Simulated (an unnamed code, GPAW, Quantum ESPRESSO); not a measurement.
# Bands by layer and vacuum level of bilayer T-SnO2, part 5 of 8

Wanted: the bands by layer, the work function or ionisation potential, and valence spectra of bilayer T-SnO2.

unnamed code, Quantum ESPRESSO 7.5 and GPAW 26.7.0; DFT, PBEsol, plane-wave PAW, default files, scalar-relativistic (the session's first sound run).

So far, gap on the k-mesh (eV): step 3 (relaxing the atoms, PBEsol) 2.24; step 4 (bands by layer, PBEsol) 2.22; step 5 (with spin–orbit coupling, PBEsol spin-orbit) 2.22; step 6 (Quantum ESPRESSO: self-consistent run) 2.22.

## Step 8: Projected DOS and spectra

Level of this step: DFT, PBEsol, plane waves, ultrasoft GBRV pseudopotentials, scalar-relativistic (Quantum ESPRESSO).

projwfc.x splits the states by atom and shell, which the spectra need, since each shell has its own cross section.

projwfc.in reads:

```
&projwfc
  prefix = 'pes'
  outdir = './tmp'
  filpdos = 'pes'
  ngauss = 0
  degauss = 0.00882
  DeltaE = 0.05
  Emin = -30.3
  Emax = 11.7
/
```

Started as:

```
> OMP_NUM_THREADS=1 mpirun -n 8 projwfc.x -in projwfc.in > projwfc.out
```

The program printed:

```text
[banner, memory and clock lines left out]
Program PROJWFC v.7.5 starts

          URL

     ./tmp/pes.save/

     IMPORTANT: XC functional enforced from input :
     Exchange-correlation= PBESOL
                           (   1   4  10   8   0   0   0)
     Any further DFT definition will be discarded
     Please, verify this is what you really want

     Check: negative core charge=   -0.000001

     negative rho (up, down):  2.356E-04 0.000E+00

     Gaussian broadening (read from input): ngauss,degauss=   0    0.008820

     Calling projwave ....
     one sub-group per band group will be used

     linear algebra parallelized on   4 procs

  Problem Sizes
  natomwfc =           34
  nx       =           17
  nbnd     =           34
  nkstot   =           19
  npwx     =          784
  nkb      =           88

     Atomic states used for projection
     (read from pseudopotential files):

     state #   1: atom   1 (O  ), wfc  1 (l=0 m= 1)
     state #   2: atom   1 (O  ), wfc  2 (l=1 m= 1)
     state #   3: atom   1 (O  ), wfc  2 (l=1 m= 2)
     state #   4: atom   1 (O  ), wfc  2 (l=1 m= 3)
     state #   5: atom   2 (Sn ), wfc  1 (l=2 m= 1)
     state #   6: atom   2 (Sn ), wfc  1 (l=2 m= 2)
     state #   7: atom   2 (Sn ), wfc  1 (l=2 m= 3)
     state #   8: atom   2 (Sn ), wfc  1 (l=2 m= 4)
     state #   9: atom   2 (Sn ), wfc  1 (l=2 m= 5)
     state #  10: atom   2 (Sn ), wfc  2 (l=0 m= 1)
     state #  11: atom   2 (Sn ), wfc  3 (l=1 m= 1)
     state #  12: atom   2 (Sn ), wfc  3 (l=1 m= 2)
     state #  13: atom   2 (Sn ), wfc  3 (l=1 m= 3)
     state #  14: atom   3 (O  ), wfc  1 (l=0 m= 1)
     state #  15: atom   3 (O  ), wfc  2 (l=1 m= 1)
     state #  16: atom   3 (O  ), wfc  2 (l=1 m= 2)
     state #  17: atom   3 (O  ), wfc  2 (l=1 m= 3)
     state #  18: atom   4 (O  ), wfc  1 (l=0 m= 1)
     state #  19: atom   4 (O  ), wfc  2 (l=1 m= 1)
     state #  20: atom   4 (O  ), wfc  2 (l=1 m= 2)
     state #  21: atom   4 (O  ), wfc  2 (l=1 m= 3)
     state #  22: atom   5 (Sn ), wfc  1 (l=2 m= 1)
     state #  23: atom   5 (Sn ), wfc  1 (l=2 m= 2)
     state #  24: atom   5 (Sn ), wfc  1 (l=2 m= 3)
     state #  25: atom   5 (Sn ), wfc  1 (l=2 m= 4)
     state #  26: atom   5 (Sn ), wfc  1 (l=2 m= 5)
     state #  27: atom   5 (Sn ), wfc  2 (l=0 m= 1)
     state #  28: atom   5 (Sn ), wfc  3 (l=1 m= 1)
     state #  29: atom   5 (Sn ), wfc  3 (l=1 m= 2)
     state #  30: atom   5 (Sn ), wfc  3 (l=1 m= 3)
     state #  31: atom   6 (O  ), wfc  1 (l=0 m= 1)
     state #  32: atom   6 (O  ), wfc  2 (l=1 m= 1)
     state #  33: atom   6 (O  ), wfc  2 (l=1 m= 2)
     state #  34: atom   6 (O  ), wfc  2 (l=1 m= 3)

 k =   0.0000000000  0.0000000000  0.0000000000
==== e(   1) =   -22.06493 eV ====
     psi = 0.425*[#   5]+0.425*[#  22]+0.023*[#  14]+0.023*[#  18]+0.023*[#   1]
          +0.023*[#  31]+0.020*[#  10]+0.020*[#  27]+0.004*[#   2]+0.004*[#  32]
          +0.004*[#  15]+0.004*[#  19]
    |psi|^2 = 0.999
==== e(   2) =   -22.06397 eV ====
     psi = 0.425*[#   5]+0.425*[#  22]+0.023*[#  14]+0.023*[#  18]+0.023*[#   1]
          +0.023*[#  31]+0.020*[#  10]+0.020*[#  27]+0.005*[#  15]+0.005*[#  19]
          +0.004*[#   2]+0.004*[#  32]
    |psi|^2 = 0.999
==== e(   3) =   -21.80578 eV ====
     psi = 0.203*[#   8]+0.203*[#   9]+0.203*[#  25]+0.203*[#  26]+0.043*[#   6]
          +0.043*[#   7]+0.043*[#  23]+0.043*[#  24]+0.002*[#   3]+0.002*[#   4]
          +0.002*[#  16]+0.002*[#  17]+0.002*[#  20]+0.002*[#  21]+0.002*[#  33]
          +0.002*[#  34]
    |psi|^2 = 1.000
==== e(   4) =   -21.80578 eV ====
     psi = 0.203*[#   8]+0.203*[#   9]+0.203*[#  25]+0.203*[#  26]+0.043*[#   6]
          +0.043*[#   7]+0.043*[#  23]+0.043*[#  24]+0.002*[#   3]+0.002*[#   4]
          +0.002*[#  16]+0.002*[#  17]+0.002*[#  20]+0.002*[#  21]+0.002*[#  33]
          +0.002*[#  34]
    |psi|^2 = 1.000
==== e(   5) =   -21.80571 eV ====
     psi = 0.203*[#   8]+0.203*[#   9]+0.203*[#  25]+0.203*[#  26]+0.043*[#   6]
          +0.043*[#   7]+0.043*[#  23]+0.043*[#  24]+0.002*[#   3]+0.002*[#   4]
          +0.002*[#  16]+0.002*[#  17]+0.002*[#  20]+0.002*[#  21]+0.002*[#  33]
          +0.002*[#  34]
    |psi|^2 = 1.000
==== e(   6) =   -21.80571 eV ====
     psi = 0.203*[#   8]+0.203*[#   9]+0.203*[#  25]+0.203*[#  26]+0.043*[#   6]
          +0.043*[#   7]+0.043*[#  23]+0.043*[#  24]+0.002*[#   3]+0.002*[#   4]
          +0.002*[#  16]+0.002*[#  17]+0.002*[#  20]+0.002*[#  21]+0.002*[#  33]
          +0.002*[#  34]
    |psi|^2 = 1.000
==== e(   7) =   -21.60635 eV ====
     psi = 0.206*[#   6]+0.206*[#   7]+0.206*[#  23]+0.206*[#  24]+0.044*[#   8]
          +0.044*[#   9]+0.044*[#  25]+0.044*[#  26]
    |psi|^2 = 1.000
==== e(   8) =   -21.60635 eV ====
     psi = 0.206*[#   6]+0.206*[#   7]+0.206*[#  23]+0.206*[#  24]+0.044*[#   8]
          +0.044*[#   9]+0.044*[#  25]+0.044*[#  26]
    |psi|^2 = 1.000
==== e(   9) =   -21.60627 eV ====
     psi = 0.206*[#   6]+0.206*[#   7]+0.206*[#  23]+0.206*[#  24]+0.044*[#   8]
          +0.044*[#   9]+0.044*[#  25]+0.044*[#  26]
    |psi|^2 = 1.000
==== e(  10) =   -21.60627 eV ====
     psi = 0.206*[#   6]+0.206*[#   7]+0.206*[#  23]+0.206*[#  24]+0.044*[#   8]
          +0.044*[#   9]+0.044*[#  25]+0.044*[#  26]
    |psi|^2 = 1.000
==== e(  11) =   -19.97341 eV ====
     psi = 0.154*[#  14]+0.154*[#  18]+0.144*[#   1]+0.144*[#  31]+0.122*[#  10]
          +0.122*[#  27]+0.072*[#   5]+0.072*[#  22]+0.004*[#   2]+0.004*[#  32]
          +0.003*[#  15]+0.003*[#  19]
    |psi|^2 = 0.997
==== e(  12) =   -19.94576 eV ====
     psi = 0.150*[#   1]+0.150*[#  31]+0.148*[#  14]+0.148*[#  18]+0.121*[#  10]
          +0.121*[#  27]+0.072*[#   5]+0.072*[#  22]+0.004*[#  15]+0.004*[#  19]
          +0.004*[#   2]+0.004*[#  32]
    |psi|^2 = 0.997
==== e(  13) =   -18.18109 eV ====
     psi = 0.214*[#   1]+0.214*[#  31]+0.201*[#  14]+0.201*[#  18]+0.084*[#  11]
          +0.084*[#  28]
    |psi|^2 = 0.998
==== e(  14) =   -18.13734 eV ====
     psi = 0.210*[#  14]+0.210*[#  18]+0.207*[#   1]+0.207*[#  31]+0.080*[#  11]
          +0.080*[#  28]
    |psi|^2 = 0.998
==== e(  15) =    -5.74920 eV ====
     psi = 0.178*[#  15]+0.178*[#  19]+0.136*[#   2]+0.136*[#  32]+0.088*[#  10]
          +0.088*[#  27]+0.047*[#   1]+0.047*[#  31]+0.042*[#  14]+0.042*[#  18]
          +0.002*[#   5]+0.002*[#  22]
    |psi|^2 = 0.988
==== e(  16) =    -5.53719 eV ====
     psi = 0.165*[#   2]+0.165*[#  32]+0.129*[#  15]+0.129*[#  19]+0.099*[#  10]
          +0.099*[#  27]+0.052*[#  14]+0.052*[#  18]+0.047*[#   1]+0.047*[#  31]
          +0.002*[#   5]+0.002*[#  22]
    |psi|^2 = 0.989
[...]
+0.102*[#   4]+0.102*[#  33]+0.102*[#  34]+0.020*[#  12]+0.020*[#  13]
[...]
+0.001*[#  24]
[...]
+0.001*[#  10]+0.001*[#  27]
[...]
psi = 0.001*[#  15]+0.001*[#  19]+0.001*[#  10]+0.001*[#  27]
[...]
k =   0.0000000000  0.0962250449  0.0000000000
[...]
+0.002*[#  33]+0.002*[#  34]+0.001*[#  11]+0.001*[#  28]
[...]
+0.002*[#  33]+0.002*[#  34]+0.001*[#  11]+0.001*[#  28]
[...]
+0.002*[#  34]
[...]
+0.002*[#  34]
[...]
+0.065*[#   9]+0.065*[#  25]+0.065*[#  26]
[...]
+0.065*[#   9]+0.065*[#  25]+0.065*[#  26]
[...]
+0.052*[#   9]+0.052*[#  25]+0.052*[#  26]
[...]
+0.052*[#   9]+0.052*[#  25]+0.052*[#  26]
[...]
+0.003*[#  19]
[...]
+0.004*[#  32]
[...]
+0.002*[#   8]+0.002*[#   9]+0.002*[#  25]+0.002*[#  26]
[...]
+0.002*[#   8]+0.002*[#   9]+0.002*[#  25]+0.002*[#  26]
[...]
+0.001*[#  26]
[...]
+0.001*[#  25]+0.001*[#  26]+0.001*[#  31]
[...]
+0.022*[#  29]+0.022*[#  30]
[...]
+0.022*[#  29]+0.022*[#  30]
[...]
+0.001*[#  26]
[...]
+0.038*[#  33]+0.038*[#  34]+0.010*[#  11]+0.010*[#  28]
[...]
+0.014*[#  16]+0.014*[#  17]+0.014*[#  20]+0.014*[#  21]
[...]
+0.006*[#  29]+0.006*[#  30]
[...]
+0.004*[#  29]+0.004*[#  30]+0.001*[#  11]+0.001*[#  28]
[...]
+0.003*[#  17]+0.003*[#  20]+0.003*[#  21]
[...]
k =   0.0000000000  0.1924500897  0.0000000000
[...]
+0.002*[#  30]+0.002*[#  32]+0.002*[#  15]+0.002*[#  19]
[...]
+0.002*[#  19]+0.002*[#  29]+0.002*[#  30]+0.002*[#  32]
[...]
+0.086*[#   9]+0.086*[#  25]+0.086*[#  26]
[...]
+0.086*[#   9]+0.086*[#  25]+0.086*[#  26]
[...]
+0.007*[#   8]+0.007*[#   9]+0.007*[#  25]+0.007*[#  26]
[...]
+0.007*[#   8]+0.007*[#   9]+0.007*[#  25]+0.007*[#  26]
[...]
+0.033*[#   4]+0.033*[#  33]+0.033*[#  34]
[...]
+0.036*[#   4]+0.036*[#  33]+0.036*[#  34]
[...]
+0.002*[#  26]+0.002*[#  10]+0.002*[#  27]
[...]
+0.001*[#   9]+0.001*[#  25]+0.001*[#  26]
[...]
+0.002*[#  29]+0.002*[#  30]+0.002*[#  14]+0.002*[#  18]
[...]
+0.018*[#  33]+0.018*[#  34]+0.005*[#  11]+0.005*[#  28]
[...]
+0.010*[#  20]+0.010*[#  21]+0.005*[#  11]+0.005*[#  28]
[...]
+0.012*[#  29]+0.012*[#  30]+0.001*[#  11]+0.001*[#  28]
[...]
+0.008*[#  29]+0.008*[#  30]+0.001*[#  11]+0.001*[#  28]
[...]
+0.001*[#  11]+0.001*[#  28]
[...]
+0.002*[#  33]+0.002*[#  34]
[...]
k =   0.0000000000  0.2886751346  0.0000000000
[...]
k =   0.0000000000  0.3849001795  0.0000000000
[...]
k =   0.0000000000  0.4811252244  0.0000000000
[...]
k =   0.0000000000 -0.5773502692  0.0000000000
[...]
k =   0.0833333333  0.1443375673  0.0000000000
[...]
+0.001*[#  31]
[...]
+0.002*[#  27]
[...]
k =   0.0833333333  0.2405626122  0.0000000000
[...]
+0.001*[#  34]
[...]
+0.001*[#  21]+0.001*[#  33]+0.001*[#  34]
[...]
+0.036*[#  31]+0.035*[#  14]+0.035*[#  18]
[...]
+0.037*[#  19]+0.035*[#   1]+0.035*[#  31]
[...]
+0.002*[#  26]
[...]
+0.003*[#   1]+0.00
[... cut ...]
[...]
+0.001*[#  27]
[...]
k =   0.0833333333  0.5292377468  0.0000000000
[...]
+0.013*[#   1]+0.013*[#  31]
[...]
+0.001*[#  18]+0.001*[#  27]
[...]
+0.001*[#  10]+0.001*[#  27]
[...]
+0.004*[#  29]+0.004*[#  30]
[...]
+0.006*[#  29]+0.006*[#  30]
[...]
+0.002*[#  24]
[...]
+0.002*[#  24]
[...]
+0.001*[#   9]+0.001*[#  25]+0.001*[#  26]
[...]
+0.002*[#  15]+0.002*[#  19]+0.001*[#  32]
[...]
+0.002*[#  15]+0.002*[#  19]+0.002*[#  32]
[...]
+0.004*[#  20]+0.004*[#  21]
[...]
+0.003*[#  33]+0.003*[#  34]
[...]
+0.005*[#  14]+0.005*[#  18]+0.001*[#  10]+0.001*[#  27]
[...]
+0.004*[#   1]+0.004*[#  31]
[...]
+0.004*[#  33]+0.004*[#  34]+0.001*[#  15]+0.001*[#  19]
[...]
+0.003*[#  15]+0.003*[#  19]+0.003*[#  10]+0.003*[#  27]
[...]
k =   0.1666666667  0.2886751346  0.0000000000
[...]
+0.026*[#   1]+0.026*[#  31]+0.004*[#  11]+0.004*[#  28]
[...]
+0.001*[#  19]
[...]
+0.002*[#   2]+0.001*[#  15]+0.001*[#  19]+0.002*[#  32]
[...]
+0.002*[#   2]+0.002*[#  15]+0.002*[#  19]+0.002*[#  32]
[...]
|psi|^2 = 1.000
==== e(   6) =   -21.68952 eV ====
     psi = 0.200*[#   5]+0.200*[#  22]+0.143*[#   6]+0.143*[#   7]+0.143*[#  23]
[...]
|psi|^2 = 1.000
==== e(   7) =   -21.67414 eV ====
     psi = 0.133*[#   6]+0.133*[#   7]+0.133*[#  23]+0.133*[#  24]+0.116*[#   8]
          +0.116*[#   9]+0.116*[#  25]+0.116*[#  26]
    |psi|^2 = 1.000
==== e(   8) =   -21.67395 eV ====
     psi = 0.134*[#   6]+0.134*[#   7]+0.134*[#  23]+0.134*[#  24]+0.115*[#   8]
          +0.115*[#   9]+0.115*[#  25]+0.115*[#  26]
    |psi|^2 = 1.000
==== e(   9) =   -21.55551 eV ====
     psi = 0.170*[#   8]+0.170*[#   9]+0.170*[#  25]+0.170*[#  26]+0.060*[#   5]
[...]
|psi|^2 = 1.000
==== e(  10) =   -21.55540 eV ====
     psi = 0.170*[#   8]+0.170*[#   9]+0.170*[#  25]+0.170*[#  26]+0.060*[#   5]
[...]
|psi|^2 = 1.000
==== e(  11) =   -19.33301 eV ====
     psi = 0.164*[#  14]+0.164*[#  18]+0.156*[#   1]+0.156*[#  31]+0.054*[#  10]
          +0.054*[#  27]+0.038*[#  12]+0.038*[#  13]+0.038*[#  29]+0.038*[#  30]
          +0.020*[#   5]+0.020*[#  22]+0.006*[#   8]+0.006*[#   9]+0.006*[#  25]
          +0.006*[#  26]+0.003*[#   6]+0.003*[#   7]+0.003*[#  23]+0.003*[#  24]
          +0.003*[#   2]+0.003*[#  32]+0.003*[#  15]+0.003*[#  19]
    |psi|^2 = 0.997
==== e(  12) =   -19.30691 eV ====
     psi = 0.161*[#   1]+0.161*[#  31]+0.159*[#  14]+0.159*[#  18]+0.054*[#  10]
          +0.054*[#  27]+0.038*[#  12]+0.038*[#  13]+0.038*[#  29]+0.038*[#  30]
          +0.020*[#   5]+0.020*[#  22]+0.006*[#   8]+0.006*[#   9]+0.006*[#  25]
          +0.006*[#  26]+0.004*[#  15]+0.004*[#  19]+0.003*[#   2]+0.003*[#   6]
          +0.003*[#   7]+0.003*[#  23]+0.003*[#  24]+0.003*[#  32]
    |psi|^2 = 0.997
==== e(  13) =   -17.33581 eV ====
     psi = 0.202*[#   1]+0.202*[#  31]+0.192*[#  14]+0.192*[#  18]+0.039*[#  11]
          +0.039*[#  28]+0.015*[#   6]+0.015*[#   7]+0.015*[#  23]+0.015*[#  24]
          +0.014*[#   8]+0.014*[#   9]+0.014*[#  25]+0.014*[#  26]+0.003*[#  12]
```

This step gave:

- gap from the DOS mesh: 2.215 eV
- share of occupied states in no projected shell: 0.0042 of the occupied states in the window

The DOS has structure finer than the step of the table below, so its rows give means over 2 eV, whole bins alone (the curve runs from -20.9 to 9.18 eV). Peaks (eV: height): total -19.6: 42.0, -15.1: 7.47, -0.6: 10.7; O 2p -4.0: 4.16, -3.1: 3.52, -1.3: 5.48, -0.6: 10.4; Sn 5p -4.0: 1.38, 7.0: 1.86, 7.7: 1.71, 8.8: 1.49; Sn 5s -6.4: 1.76, 4.9: 0.948, 5.3: 1.95, 5.7: 1.25; O 2s -20.4: 1.23, -17.2: 1.68, -16.9: 2.64, -15.1: 5.8.

The DOS by E, zero at the valence-band maximum; means over each step; values in states/eV/cell:

| E (eV) | total | O 2p | Sn 5p | Sn 5s | O 2s | Sn 4d |
| --- | --- | --- | --- | --- | --- | --- |
| -18 | 0.930 | 0.0172 | 0.118 | 0.125 | 0.594 | 0.0732 |
| -16 | 2.67 | 0.0220 | 0.342 | 0.0354 | 2.01 | 0.261 |
| -14 | 0.399 | 0.00268 | 0.0130 | 0.0103 | 0.309 | 0.0637 |
| -12 | 0 | 0 | 0 | 0 | 0 | 0 |
| -10 | 0 | 0 | 0 | 0 | 0 | 0 |
| -8 | 8.7e-5 | 4.6e-5 | 0 | 4.0e-5 | 0 | 0 |
| -6 | 1.54 | 0.836 | 0.00318 | 0.598 | 0.0888 | 0.00439 |
| -4 | 3.14 | 2.21 | 0.598 | 0.124 | 0.169 | 0.0120 |
| -2 | 3.35 | 2.88 | 0.355 | 0.00528 | 0.0608 | 0.0154 |
| 0 | 3.98 | 3.88 | 0.0138 | 0.00351 | 0.00596 | 0.0270 |
| 2 | 0.0761 | 0.0254 | 0.00138 | 0.0369 | 0.00888 | 1.0e-4 |
| 4 | 0.693 | 0.272 | 0.0240 | 0.315 | 0.0555 | 5.3e-4 |
| 6 | 1.82 | 0.569 | 0.433 | 0.631 | 0.0917 | 9.5e-4 |
| 8 | 2.23 | 0.206 | 1.13 | 0.0265 | 0.138 | 5.9e-4 |

Simulated valence spectra by photon energy, shown to 13 eV, since a deeper line would dwarf them at some energies; the 100 % can be that line's tail at the edge; this run's widths, added to any smearing of the DOS itself: Gaussian 0.35 eV, Lorentzian 0.2 eV plus 0.03 an eV of depth. Intensity against binding energy, zero at the valence-band maximum; values in % of the maximum within 13 eV:

| binding energy (eV) | 21.2 eV | 100 eV | 1486.7 eV | 5414.7 eV | 5950 eV |
| --- | --- | --- | --- | --- | --- |
| -1 | 2.53 | 2.60 | 5.26 | 1.83 | 1.66 |
| 0 | 54.7 | 54.4 | 43.0 | 9.38 | 8.34 |
| 1 | 55.9 | 55.9 | 57.7 | 17.3 | 15.7 |
| 2 | 33.9 | 33.6 | 47.6 | 22.7 | 21.3 |
| 3 | 37.1 | 36.6 | 68.4 | 38.7 | 36.6 |
| 4 | 38.1 | 38.7 | 99.6 | 65.7 | 63.0 |
| 5 | 8.61 | 10.2 | 44.2 | 37.6 | 37.1 |
| 6 | 12.3 | 14.5 | 72.5 | 75.0 | 74.8 |
| 7 | 4.45 | 5.25 | 30.7 | 29.4 | 29.2 |
| 8 | 0.793 | 1.18 | 12.6 | 6.55 | 6.19 |
| 9 | 0.408 | 0.826 | 12.9 | 5.26 | 4.83 |
| 10 | 0.265 | 0.784 | 15.2 | 5.65 | 5.11 |
| 11 | 0.190 | 0.886 | 19.2 | 6.88 | 6.19 |
| 12 | - | 1.16 | 26.0 | 9.25 | 8.30 |

Maxima picked by a test of local sharpness, so broad peaks and shoulders can be missing; peaks within 0.45 eV of a curve's cut are left out. Valence peaks, by row:

| photon energy (eV) | binding energy (eV) | height (% of the maximum within 13 eV) | main shell | its share (%) |
| --- | --- | --- | --- | --- |
| 21.2 | 6.393 | 15.55 | O 2p | 99.5 |
| 21.2 | 3.943 | 38.6 | O 2p | 93.17 |
| 21.2 | 3.193 | 38.77 | O 2p | 94.37 |
| 21.2 | 1.393 | 55.23 | O 2p | 98.2 |
| 21.2 | 0.4926 | 100 | O 2p | 99.84 |
| 100 | 19.69 | 108.6 | Sn 4d | 95.73 |
| 100 | 16.84 | 21.28 | O 2s | 78.97 |
| 100 | 15.14 | 31.87 | O 2s | 84.4 |
| 100 | 6.393 | 17.99 | O 2p | 85.16 |
| 100 | 3.943 | 39.11 | O 2p | 91.09 |
| 100 | 3.193 | 38.31 | O 2p | 94.58 |
| 100 | 1.393 | 55.16 | O 2p | 97.48 |
| 100 | 0.4926 | 100 | O 2p | 99.18 |
| 1487 | 19.69 | 4859 | Sn 4d | 99.22 |
| 1487 | 15.14 | 468.7 | O 2s | 52.62 |
| 1487 | 6.393 | 91.39 | Sn 5s | 68.09 |
| 1487 | 3.993 | 100 | Sn 5p | 35.11 |
| 1487 | 1.443 | 64.27 | O 2p | 44.14 |
| 1487 | 0.5926 | 84.65 | O 2p | 60.92 |
| 5415 | 19.69 | 1512 | Sn 4d | 98.72 |
| 5415 | 15.14 | 184.9 | O 2s | 57.74 |
| 5415 | 6.393 | 100 | Sn 5s | 90.7 |
| 5415 | 4.043 | 66.19 | Sn 5p | 51.48 |
| 5415 | 1.493 | 25.89 | Sn 5p | 53.16 |
| 5415 | 0.5926 | 18.95 | Sn 4d | 45.81 |
| 5950 | 19.69 | 1329 | Sn 4d | 98.64 |
| 5950 | 15.14 | 168.2 | O 2s | 58.43 |
| 5950 | 6.393 | 100 | Sn 5s | 91.61 |
| 5950 | 4.043 | 63.47 | Sn 5p | 51.69 |
| 5950 | 1.493 | 24.1 | Sn 5p | 54.98 |
| 5950 | 0.6426 | 16.76 | Sn 4d | 45.98 |

Spectra as before, but with a recipe of its own (widths, and in some runs the light), which changes peak heights and what is resolved: Gaussian 0.35 eV, Lorentzian 0.2 eV plus 0.03 times the binding energy, unpolarised light, analyser at 60°, emission 0° from the normal, Fermi edge at 20 K; some photon energies differ too.

[end of part 5 of 8]

[Logs are printed without paths, hosts, clocks, repeated set-up lines and the standing remarks that a program may print on its own settings, such as how far it seeks lower states.]

[Hosts, paths, dates, database ids (printed as entryN), source tags and the programs' standing remarks are cut or masked in the printed files.]

[Maps of the electrostatic potential energy from the unnamed code leave out the sawtooth potential of an applied field or a dipole correction, so their vacuum need not be flat; work functions include it.]
